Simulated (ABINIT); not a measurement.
# Beyond one shot: BaTiO3 (P4mm), part 3 of 5

Wanted: G0W0 and self-consistent gaps of BaTiO3 (P4mm), with the cost of the cycles.

ABINIT 10.8.3; PBE and many-body steps on it, plane waves. Known limits of the many-body steps: not at the basis limit; no spin-orbit coupling; coarse k mesh.

So far. Step 11 (QSGW, cycle 3): Against the cycle before, the gap moves by −0.389 eV.

**13. Screening, 4×4×4 mesh, 56 bands, screening to 87.1 eV**

This step: RPA screening on PBE from quasiparticle energies and orbitals, plane waves, norm-conserving pseudopotentials.

Input file run.abi:

```
acell 3*1.0 Angstrom
rprim 
  3.990480000000 0.000000000000 0.000000000000
  0.000000000000 3.990480000000 0.000000000000
  0.000000000000 0.000000000000 4.023030000000
ntypat 3
znucl 56 22 8
natom 5
typat 1 2 3 3 3
xred 
  0.000000000000 0.000000000000 0.000000000000
  0.500000000000 0.500000000000 0.522000000000
  0.500000000000 0.500000000000 0.979000000000
  0.500000000000 0.000000000000 0.488000000000
  0.000000000000 0.500000000000 0.488000000000
pp_dirpath "pseudos"
pseudos "Ba.upf, Ti.upf, O.upf"
ecut 38
ngkpt 4 4 4
nshiftk 1
shiftk 0 0 0
kptopt 1
chksymbreak 0
istwfk *1
occopt 1
irdwfk 1
optdriver 3
nband 56
ecuteps 3.2
inclvkb 2
awtr 1
symchi 1
irdqps 1
gwcalctyp 28
nqptdm 17
qptdm 
  0.2500000000 0.0000000000 0.0000000000
  0.5000000000 0.0000000000 0.0000000000
  0.2500000000 0.2500000000 0.0000000000
  0.5000000000 0.2500000000 0.0000000000
  0.5000000000 0.5000000000 0.0000000000
  0.0000000000 0.0000000000 0.2500000000
  0.2500000000 0.0000000000 0.2500000000
  0.5000000000 0.0000000000 0.2500000000
  0.2500000000 0.2500000000 0.2500000000
  0.5000000000 0.2500000000 0.2500000000
  0.5000000000 0.5000000000 0.2500000000
  0.0000000000 0.0000000000 0.5000000000
  0.2500000000 0.0000000000 0.5000000000
  0.5000000000 0.0000000000 0.5000000000
  0.2500000000 0.2500000000 0.5000000000
  0.5000000000 0.2500000000 0.5000000000
  0.5000000000 0.5000000000 0.5000000000
indata_prefix "in"
outdata_prefix "out"
tmpdata_prefix "tmp"
```

Input file mrgscr.stdin:

```
2
merged
q0_SCR
out_SCR
1
```

Launch:

```console
> OMP_NUM_THREADS=1 mpirun -n 4 abinit run.abi > log; mrgscr < mrgscr.stdin
```

Output:

```text
.Version 10.8.3 of ABINIT. v10.8.2 released Aug 2026.

 Symmetries : space group P4 m m (# 99); Bravais tP (primitive tetrag.)
[... echo of the input left out ...]
== DATASET  1 ==================================================================
-   mpi_nproc: 4, omp_nthreads: 1 (-1 if OMP is not activated)

--- !DatasetInfo
iteration_state: {dtset: 1, }
dimensions: {natom: 5, nkpt: 18, mband: 56, nsppol: 1, nspinor: 1, nspden: 1, mpw: 4868, }
cutoff_energies: {ecut:  38.0, pawecutdg:  -1.0, }
[...]
q-point number  1        q = ( 0.250000, 0.000000, 0.000000) [r.l.u.]
--------------------------------------------------------------------------------
[... chi0 elements left out ...]
  Average fulfillment of the sum rule on Im[epsilon] for q-point    2 :     62.08  [%]

--------------------------------------------------------------------------------
  q-point number  2        q = ( 0.500000, 0.000000, 0.000000) [r.l.u.]
--------------------------------------------------------------------------------
[... chi0 elements left out ...]
  Average fulfillment of the sum rule on Im[epsilon] for q-point    3 :     52.98  [%]

 [... 15 further q-points ...]
```

Wall time 31 s (4 MPI ranks of Intel Xeon 6975P-C (Granite Rapids), shared host); peak memory 1.1 GiB; 2 min of CPU time.

This step gave:

```
plasma frequency                    : 29.34 eV
plane waves in the screening matrix : 123
```

This screening reads the quasiparticle levels of the cycle before.

**14. QSGW, cycle 4**

This step: QSGW on PBE, plane waves, norm-conserving pseudopotentials.

run.abi, as its differences from that of step 13:

```diff
@@ -26,12 +26,10 @@
 irdwfk 1
-optdriver 3
+optdriver 4
 nband 56
-ecuteps 3.2
-inclvkb 2
-awtr 1
-symchi 1
-irdqps 1
 gwcalctyp 28
-nqptdm 17
-qptdm 
+ecutsigx 38
+symsigma 0
+nkptgw 18
+kptgw 
+  0.0000000000 0.0000000000 0.0000000000
   0.2500000000 0.0000000000 0.0000000000
@@ -53,2 +51,26 @@
   0.5000000000 0.5000000000 0.5000000000
+bdgw 
+  12 26
+  12 26
+  12 26
+  12 26
+  12 26
+  12 26
+  12 26
+  12 26
+  12 26
+  12 26
+  12 26
+  12 26
+  12 26
+  12 26
+  12 26
+  12 26
+  12 26
+  12 26
+ecuteps 3.2
+irdscr 1
+ppmodel 1
+irdqps 1
+rhoqpmix 0.3
 indata_prefix "in"
```

Launch:

```console
> OMP_NUM_THREADS=1 mpirun -n 4 abinit run.abi > log
```

Output:

```text
.Version 10.8.3 of ABINIT. v10.8.2 released Aug 2026.

 Symmetries : space group P4 m m (# 99); Bravais tP (primitive tetrag.)
[... echo of the input left out ...]
== DATASET  1 ==================================================================
-   mpi_nproc: 4, omp_nthreads: 1 (-1 if OMP is not activated)

--- !DatasetInfo
iteration_state: {dtset: 1, }
dimensions: {natom: 5, nkpt: 18, mband: 56, nsppol: 1, nspinor: 1, nspden: 1, mpw: 4868, }
cutoff_energies: {ecut:  38.0, pawecutdg:  -1.0, }
[...]
.  kptgw no:  3; Maximum DeltaE = (   0.112   0.006) for band index: 13
[...]
.  kptgw no: 17; Maximum DeltaE = (   0.085   0.003) for band index: 12
.  kptgw no: 18; Maximum DeltaE = (  -0.186  -0.003) for band index: 10

== END DATASET(S) ==============================================================
================================================================================

 -outvars: echo values of variables after computation  --------
           etotal      0.0000000000E+00
            nband          56
             nkpt          18
          spgroup          99
 [... the other variables as echoed above ...]

 Calculation completed.
```

Elapsed: 2.8 min, on 4 MPI ranks; peak memory 2.5 GiB.

This step gave:

- quasiparticle gap on the mesh: 3.479 eV
- gap of the density functional on the mesh: 1.851 eV
- k of the valence top: 0.5, 0.5, 0.5
- k of the conduction bottom: 0, 0, 0
- least direct quasiparticle gap on the computed points: 3.901 eV

Against the cycle before, the gap moves by −0.411 eV.

**15. Screening, 4×4×4 mesh, 56 bands, screening to 87.1 eV**

This step: RPA screening on PBE, plane waves, norm-conserving pseudopotentials.

Input file run.abi:

```
acell 3*1.0 Angstrom
rprim 
  3.990480000000 0.000000000000 0.000000000000
  0.000000000000 3.990480000000 0.000000000000
  0.000000000000 0.000000000000 4.023030000000
ntypat 3
znucl 56 22 8
natom 5
typat 1 2 3 3 3
xred 
  0.000000000000 0.000000000000 0.000000000000
  0.500000000000 0.500000000000 0.522000000000
  0.500000000000 0.500000000000 0.979000000000
  0.500000000000 0.000000000000 0.488000000000
  0.000000000000 0.500000000000 0.488000000000
pp_dirpath "pseudos"
pseudos "Ba.upf, Ti.upf, O.upf"
ecut 38
ngkpt 4 4 4
nshiftk 1
shiftk 0 0 0
kptopt 1
chksymbreak 0
istwfk *1
occopt 1
irdwfk 1
optdriver 3
nband 56
ecuteps 3.2
inclvkb 2
awtr 1
symchi 1
gwcalctyp 28
mbpt_sciss 2.000 eV
nqptdm 1
qptdm 
  0 0 0
indata_prefix "in"
outdata_prefix "out"
tmpdata_prefix "tmp"
```

Output:

```text
.Version 10.8.3 of ABINIT. v10.8.2 released Aug 2026.

 Symmetries : space group P4 m m (# 99); Bravais tP (primitive tetrag.)
[... echo of the input left out ...]
== DATASET  1 ==================================================================
-   mpi_nproc: 4, omp_nthreads: 1 (-1 if OMP is not activated)

--- !DatasetInfo
iteration_state: {dtset: 1, }
dimensions: {natom: 5, nkpt: 18, mband: 56, nsppol: 1, nspinor: 1, nspden: 1, mpw: 4868, }
cutoff_energies: {ecut:  38.0, pawecutdg:  -1.0, }
[...]
[... chi0 elements left out ...]
 For q-point:  0.000010 0.000020 0.000030
  dielectric constant =   4.7192
  dielectric constant without local fields =   5.0765

  Average fulfillment of the sum rule on Im[epsilon] for q-point    1 :     41.62  [%]
[... wings left out ...]
== END DATASET(S) ==============================================================
================================================================================

 -outvars: echo values of variables after computation  --------
           etotal      0.0000000000E+00
            nband          56
             nkpt          18
          spgroup          99
 [... the other variables as echoed above ...]

 Calculation completed.
```

Elapsed: 9.3 s, on 4 MPI ranks; peak memory 1.2 GiB; 36 s of CPU time.

Numbers from this step:

```yaml
eps_infinity_with_local_fields_on_this_mesh_along_the_program_s_q_direction: 4.719
the_same_without_local_fields: 5.077
plasma_frequency: 29.34 eV
plane_waves_in_the_screening_matrix: 123
```

This screening uses the functional's bands under a rigid shift, the mean opening of the cycle before.

**16. Screening, 4×4×4 mesh, 56 bands, screening to 87.1 eV**

This step: RPA screening on PBE from quasiparticle energies and orbitals, plane waves, norm-conserving pseudopotentials.

run.abi, as its differences from that of step 15:

```diff
@@ -32,7 +32,23 @@
 symchi 1
+irdqps 1
 gwcalctyp 28
-mbpt_sciss 2.000 eV
-nqptdm 1
+nqptdm 17
 qptdm 
-  0 0 0
+  0.2500000000 0.0000000000 0.0000000000
+  0.5000000000 0.0000000000 0.0000000000
+  0.2500000000 0.2500000000 0.0000000000
+  0.5000000000 0.2500000000 0.0000000000
+  0.5000000000 0.5000000000 0.0000000000
+  0.0000000000 0.0000000000 0.2500000000
+  0.2500000000 0.0000000000 0.2500000000
+  0.5000000000 0.0000000000 0.2500000000
+  0.2500000000 0.2500000000 0.2500000000
+  0.5000000000 0.2500000000 0.2500000000
+  0.5000000000 0.5000000000 0.2500000000
+  0.0000000000 0.0000000000 0.5000000000
+  0.2500000000 0.0000000000 0.5000000000
+  0.5000000000 0.0000000000 0.5000000000
+  0.2500000000 0.2500000000 0.5000000000
+  0.5000000000 0.2500000000 0.5000000000
+  0.5000000000 0.5000000000 0.5000000000
 indata_prefix "in"
```

mrgscr.stdin is that of step 13.

Launch:

```console
> OMP_NUM_THREADS=1 mpirun -n 4 abinit run.abi > log; mrgscr < mrgscr.stdin
```

Output:

```text
.Version 10.8.3 of ABINIT. v10.8.2 released Aug 2026.

 Symmetries : space group P4 m m (# 99); Bravais tP (primitive tetrag.)
[... echo of the input left out ...]
== DATASET  1 ==================================================================
-   mpi_nproc: 4, omp_nthreads: 1 (-1 if OMP is not activated)

--- !DatasetInfo
iteration_state: {dtset: 1, }
dimensions: {natom: 5, nkpt: 18, mband: 56, nsppol: 1, nspinor: 1, nspden: 1, mpw: 4868, }
cutoff_energies: {ecut:  38.0, pawecutdg:  -1.0, }
[...]
q-point number  1        q = ( 0.250000, 0.000000, 0.000000) [r.l.u.]
--------------------------------------------------------------------------------
[... chi0 elements left out ...]
  Average fulfillment of the sum rule on Im[epsilon] for q-point    2 :     61.85  [%]

--------------------------------------------------------------------------------
  q-point number  2        q = ( 0.500000, 0.000000, 0.000000) [r.l.u.]
--------------------------------------------------------------------------------
[... chi0 elements left out ...]
  Average fulfillment of the sum rule on Im[epsilon] for q-point    3 :     52.80  [%]

 [... 15 further q-points ...]
```

Run time: 30 s. Hardware: 4 MPI ranks; peak memory 1.1 GiB.

Numbers from this step:

- plasma frequency: 29.34 eV
- plane waves in the screening matrix: 123

This screening reads the quasiparticle levels of the cycle before.

**17. QSGW, cycle 5**

This step: QSGW on PBE, plane waves, norm-conserving pseudopotentials.

run.abi, as its differences from that of step 16:

```diff
@@ -26,12 +26,10 @@
 irdwfk 1
-optdriver 3
+optdriver 4
 nband 56
-ecuteps 3.2
-inclvkb 2
-awtr 1
-symchi 1
-irdqps 1
 gwcalctyp 28
-nqptdm 17
-qptdm 
+ecutsigx 38
+symsigma 0
+nkptgw 18
+kptgw 
+  0.0000000000 0.0000000000 0.0000000000
   0.2500000000 0.0000000000 0.0000000000
@@ -53,2 +51,26 @@
   0.5000000000 0.5000000000 0.5000000000
+bdgw 
+  12 26
+  12 26
+  12 26
+  12 26
+  12 26
+  12 26
+  12 26
+  12 26
+  12 26
+  12 26
+  12 26
+  12 26
+  12 26
+  12 26
+  12 26
+  12 26
+  12 26
+  12 26
+ecuteps 3.2
+irdscr 1
+ppmodel 1
+irdqps 1
+rhoqpmix 0.3
 indata_prefix "in"
```

Launch:

```console
> OMP_NUM_THREADS=1 mpirun -n 4 abinit run.abi > log
```

Output:

```text
.Version 10.8.3 of ABINIT. v10.8.2 released Aug 2026.

 Symmetries : space group P4 m m (# 99); Bravais tP (primitive tetrag.)
[... echo of the input left out ...]
== DATASET  1 ==================================================================
-   mpi_nproc: 4, omp_nthreads: 1 (-1 if OMP is not activated)

--- !DatasetInfo
iteration_state: {dtset: 1, }
dimensions: {natom: 5, nkpt: 18, mband: 56, nsppol: 1, nspinor: 1, nspden: 1, mpw: 4868, }
cutoff_energies: {ecut:  38.0, pawecutdg:  -1.0, }
[...]
.  kptgw no:  3; Maximum DeltaE = (   0.068   0.001) for band index:  1
[...]
.  kptgw no: 17; Maximum DeltaE = (   0.056   0.001) for band index:  1
.  kptgw no: 18; Maximum DeltaE = (   0.054   0.002) for band index:  1

== END DATASET(S) ==============================================================
================================================================================

 -outvars: echo values of variables after computation  --------
           etotal      0.0000000000E+00
            nband          56
             nkpt          18
          spgroup          99
 [... the other variables as echoed above ...]

 Calculation completed.
```

The job ended after 2.8 min (4 MPI ranks; peak memory 2.5 GiB; 11 min of CPU time).

This step gave:

```yaml
quasiparticle_gap_on_the_mesh: 3.348 eV
gap_of_the_density_functional_on_the_mesh: 1.851 eV
k_of_the_valence_top: 0.5, 0.5, 0.5
k_of_the_conduction_bottom: 0, 0, 0
least_direct_quasiparticle_gap_on_the_computed_points: 3.774 eV
```

Against the cycle before, the gap moves by −0.131 eV.

**18. Screening, 4×4×4 mesh, 56 bands, screening to 87.1 eV**

This step: RPA screening on PBE, plane waves, norm-conserving pseudopotentials.

Input file run.abi:

```
acell 3*1.0 Angstrom
rprim 
  3.990480000000 0.000000000000 0.000000000000
  0.000000000000 3.990480000000 0.000000000000
  0.000000000000 0.000000000000 4.023030000000
ntypat 3
znucl 56 22 8
natom 5
typat 1 2 3 3 3
xred 
  0.000000000000 0.000000000000 0.000000000000
  0.500000000000 0.500000000000 0.522000000000
  0.500000000000 0.500000000000 0.979000000000
  0.500000000000 0.000000000000 0.488000000000
  0.000000000000 0.500000000000 0.488000000000
pp_dirpath "pseudos"
pseudos "Ba.upf, Ti.upf, O.upf"
ecut 38
ngkpt 4 4 4
nshiftk 1
shiftk 0 0 0
kptopt 1
chksymbreak 0
istwfk *1
occopt 1
irdwfk 1
optdriver 3
nband 56
ecuteps 3.2
inclvkb 2
awtr 1
symchi 1
gwcalctyp 28
mbpt_sciss 1.880 eV
nqptdm 1
qptdm 
  0 0 0
indata_prefix "in"
outdata_prefix "out"
tmpdata_prefix "tmp"
```

Output:

```text
.Version 10.8.3 of ABINIT. v10.8.2 released Aug 2026.

 Symmetries : space group P4 m m (# 99); Bravais tP (primitive tetrag.)
[... echo of the input left out ...]
== DATASET  1 ==================================================================
-   mpi_nproc: 4, omp_nthreads: 1 (-1 if OMP is not activated)

--- !DatasetInfo
iteration_state: {dtset: 1, }
dimensions: {natom: 5, nkpt: 18, mband: 56, nsppol: 1, nspinor: 1, nspden: 1, mpw: 4868, }
cutoff_energies: {ecut:  38.0, pawecutdg:  -1.0, }
[...]
[... chi0 elements left out ...]
 For q-point:  0.000010 0.000020 0.000030
  dielectric constant =   4.7693
  dielectric constant without local fields =   5.1334

  Average fulfillment of the sum rule on Im[epsilon] for q-point    1 :     41.42  [%]
[... wings left out ...]
== END DATASET(S) ==============================================================
================================================================================

 -outvars: echo values of variables after computation  --------
           etotal      0.0000000000E+00
            nband          56
             nkpt          18
          spgroup          99
 [... the other variables as echoed above ...]

 Calculation completed.
```

Elapsed: 9.6 s, on 4 MPI ranks; peak memory 1.2 GiB.

This step gave:

* ε∞ with local fields, on this mesh, along the program's q direction: 4.769
* the same without local fields: 5.133
* plasma frequency: 29.34 eV
* plane waves in the screening matrix: 123

This screening uses the functional's bands under a rigid shift, the mean opening of the cycle before.

**19. Screening, 4×4×4 mesh, 56 bands, screening to 87.1 eV**

This step: RPA screening on PBE from quasiparticle energies and orbitals, plane waves, norm-conserving pseudopotentials.

run.abi, as its differences from that of step 18:

```diff
@@ -32,7 +32,23 @@
 symchi 1
+irdqps 1
 gwcalctyp 28
-mbpt_sciss 1.880 eV
-nqptdm 1
+nqptdm 17
 qptdm 
-  0 0 0
+  0.2500000000 0.0000000000 0.0000000000
+  0.5000000000 0.0000000000 0.0000000000
+  0.2500000000 0.2500000000 0.0000000000
+  0.5000000000 0.2500000000 0.0000000000
+  0.5000000000 0.5000000000 0.0000000000
+  0.0000000000 0.0000000000 0.2500000000
+  0.2500000000 0.0000000000 0.2500000000
+  0.5000000000 0.0000000000 0.2500000000
+  0.2500000000 0.2500000000 0.2500000000
+  0.5000000000 0.2500000000 0.2500000000
+  0.5000000000 0.5000000000 0.2500000000
+  0.0000000000 0.0000000000 0.5000000000
+  0.2500000000 0.0000000000 0.5000000000
+  0.5000000000 0.0000000000 0.5000000000
+  0.2500000000 0.2500000000 0.5000000000
+  0.5000000000 0.2500000000 0.5000000000
+  0.5000000000 0.5000000000 0.5000000000
 indata_prefix "in"
```

mrgscr.stdin is that of step 16.

Launch:

```console
> OMP_NUM_THREADS=1 mpirun -n 4 abinit run.abi > log; mrgscr < mrgscr.stdin
```

Output:

```text
.Version 10.8.3 of ABINIT. v10.8.2 released Aug 2026.

 Symmetries : space group P4 m m (# 99); Bravais tP (primitive tetrag.)
[... echo of the input left out ...]
== DATASET  1 ==================================================================
-   mpi_nproc: 4, omp_nthreads: 1 (-1 if OMP is not activated)

--- !DatasetInfo
iteration_state: {dtset: 1, }
dimensions: {natom: 5, nkpt: 18, mband: 56, nsppol: 1, nspinor: 1, nspden: 1, mpw: 4868, }
cutoff_energies: {ecut:  38.0, pawecutdg:  -1.0, }
[...]
q-point number  1        q = ( 0.250000, 0.000000, 0.000000) [r.l.u.]
--------------------------------------------------------------------------------
[... chi0 elements left out ...]
  Average fulfillment of the sum rule on Im[epsilon] for q-point    2 :     61.69  [%]

--------------------------------------------------------------------------------
  q-point number  2        q = ( 0.500000, 0.000000, 0.000000) [r.l.u.]
--------------------------------------------------------------------------------
[... chi0 elements left out ...]
  Average fulfillment of the sum rule on Im[epsilon] for q-point    3 :     52.68  [%]

 [... 15 further q-points ...]
```

Elapsed: 30 s, on 4 MPI ranks; peak memory 1.1 GiB; 2 min of CPU time.

This step gave:

```yaml
plasma_frequency: 29.34 eV
plane_waves_in_the_screening_matrix: 123
```

This screening reads the quasiparticle levels of the cycle before.

**20. QSGW, cycle 6**

This step: QSGW on PBE, plane waves, norm-conserving pseudopotentials.

run.abi, as its differences from that of step 19:

```diff
@@ -26,12 +26,10 @@
 irdwfk 1
-optdriver 3
+optdriver 4
 nband 56
-ecuteps 3.2
-inclvkb 2
-awtr 1
-symchi 1
-irdqps 1
 gwcalctyp 28
-nqptdm 17
-qptdm 
+ecutsigx 38
+symsigma 0
+nkptgw 18
+kptgw 
+  0.0000000000 0.0000000000 0.0000000000
   0.2500000000 0.0000000000 0.0000000000
@@ -53,2 +51,26 @@
   0.5000000000 0.5000000000 0.5000000000
+bdgw 
+  12 26
+  12 26
+  12 26
+  12 26
+  12 26
+  12 26
+  12 26
+  12 26
+  12 26
+  12 26
+  12 26
+  12 26
+  12 26
+  12 26
+  12 26
+  12 26
+  12 26
+  12 26
+ecuteps 3.2
+irdscr 1
+ppmodel 1
+irdqps 1
+rhoqpmix 0.3
 indata_prefix "in"
```

Launch:

```console
> OMP_NUM_THREADS=1 mpirun -n 4 abinit run.abi > log
```

Output:

```text
.Version 10.8.3 of ABINIT. v10.8.2 released Aug 2026.

 Symmetries : space group P4 m m (# 99); Bravais tP (primitive tetrag.)
[... echo of the input left out ...]
== DATASET  1 ==================================================================
-   mpi_nproc: 4, omp_nthreads: 1 (-1 if OMP is not activated)

--- !DatasetInfo
iteration_state: {dtset: 1, }
dimensions: {natom: 5, nkpt: 18, mband: 56, nsppol: 1, nspinor: 1, nspden: 1, mpw: 4868, }
cutoff_energies: {ecut:  38.0, pawecutdg:  -1.0, }
[...]
.  kptgw no:  3; Maximum DeltaE = (   0.004   0.002) for band index: 13
[...]
.  kptgw no: 17; Maximum DeltaE = (   0.019   0.004) for band index: 12
.  kptgw no: 18; Maximum DeltaE = (   0.032  -0.004) for band index: 11

== END DATASET(S) ==============================================================
================================================================================

 -outvars: echo values of variables after computation  --------
           etotal      0.0000000000E+00
            nband          56
             nkpt          18
          spgroup          99
 [... the other variables as echoed above ...]

 Calculation completed.
```

It took 2.8 min on 4 MPI ranks; peak memory 2.5 GiB; 11 min of CPU time.

Numbers from this step:

```
quasiparticle gap on the mesh                         : 3.434 eV
gap of the density functional on the mesh             : 1.851 eV
k of the valence top                                  : 0.5, 0.5, 0.5
k of the conduction bottom                            : 0, 0, 0
least direct quasiparticle gap on the computed points : 3.852 eV
```

Against the cycle before, the gap moves by +0.086 eV.

(Part 3 of 5 ends here.)

[Paths, hosts, dates, memory and timing lines, banners, echoed tables and standing remarks are left out of the program output.]

[Logs are printed without paths, hosts, clocks, repeated set-up lines and the standing remarks that a program may print on its own settings, such as how far it seeks lower states.]

[Runs of the session that timed out or met a known fault of the program may be left out.]

[Hosts, paths, dates, database ids (printed as entryN), source tags and the programs' standing remarks are cut or masked in the printed files.]

[G0W0 gaps are taken among the corrected bands and points alone; a level outside them can change the order at an edge.]

[Where the unnamed code stands beside ABINIT at settings called matched, ABINIT's density can come from a denser mesh and the files from another edition; pairs whose starting gaps differed by over 0.03 eV were left out, so agreement reads better than it is.]
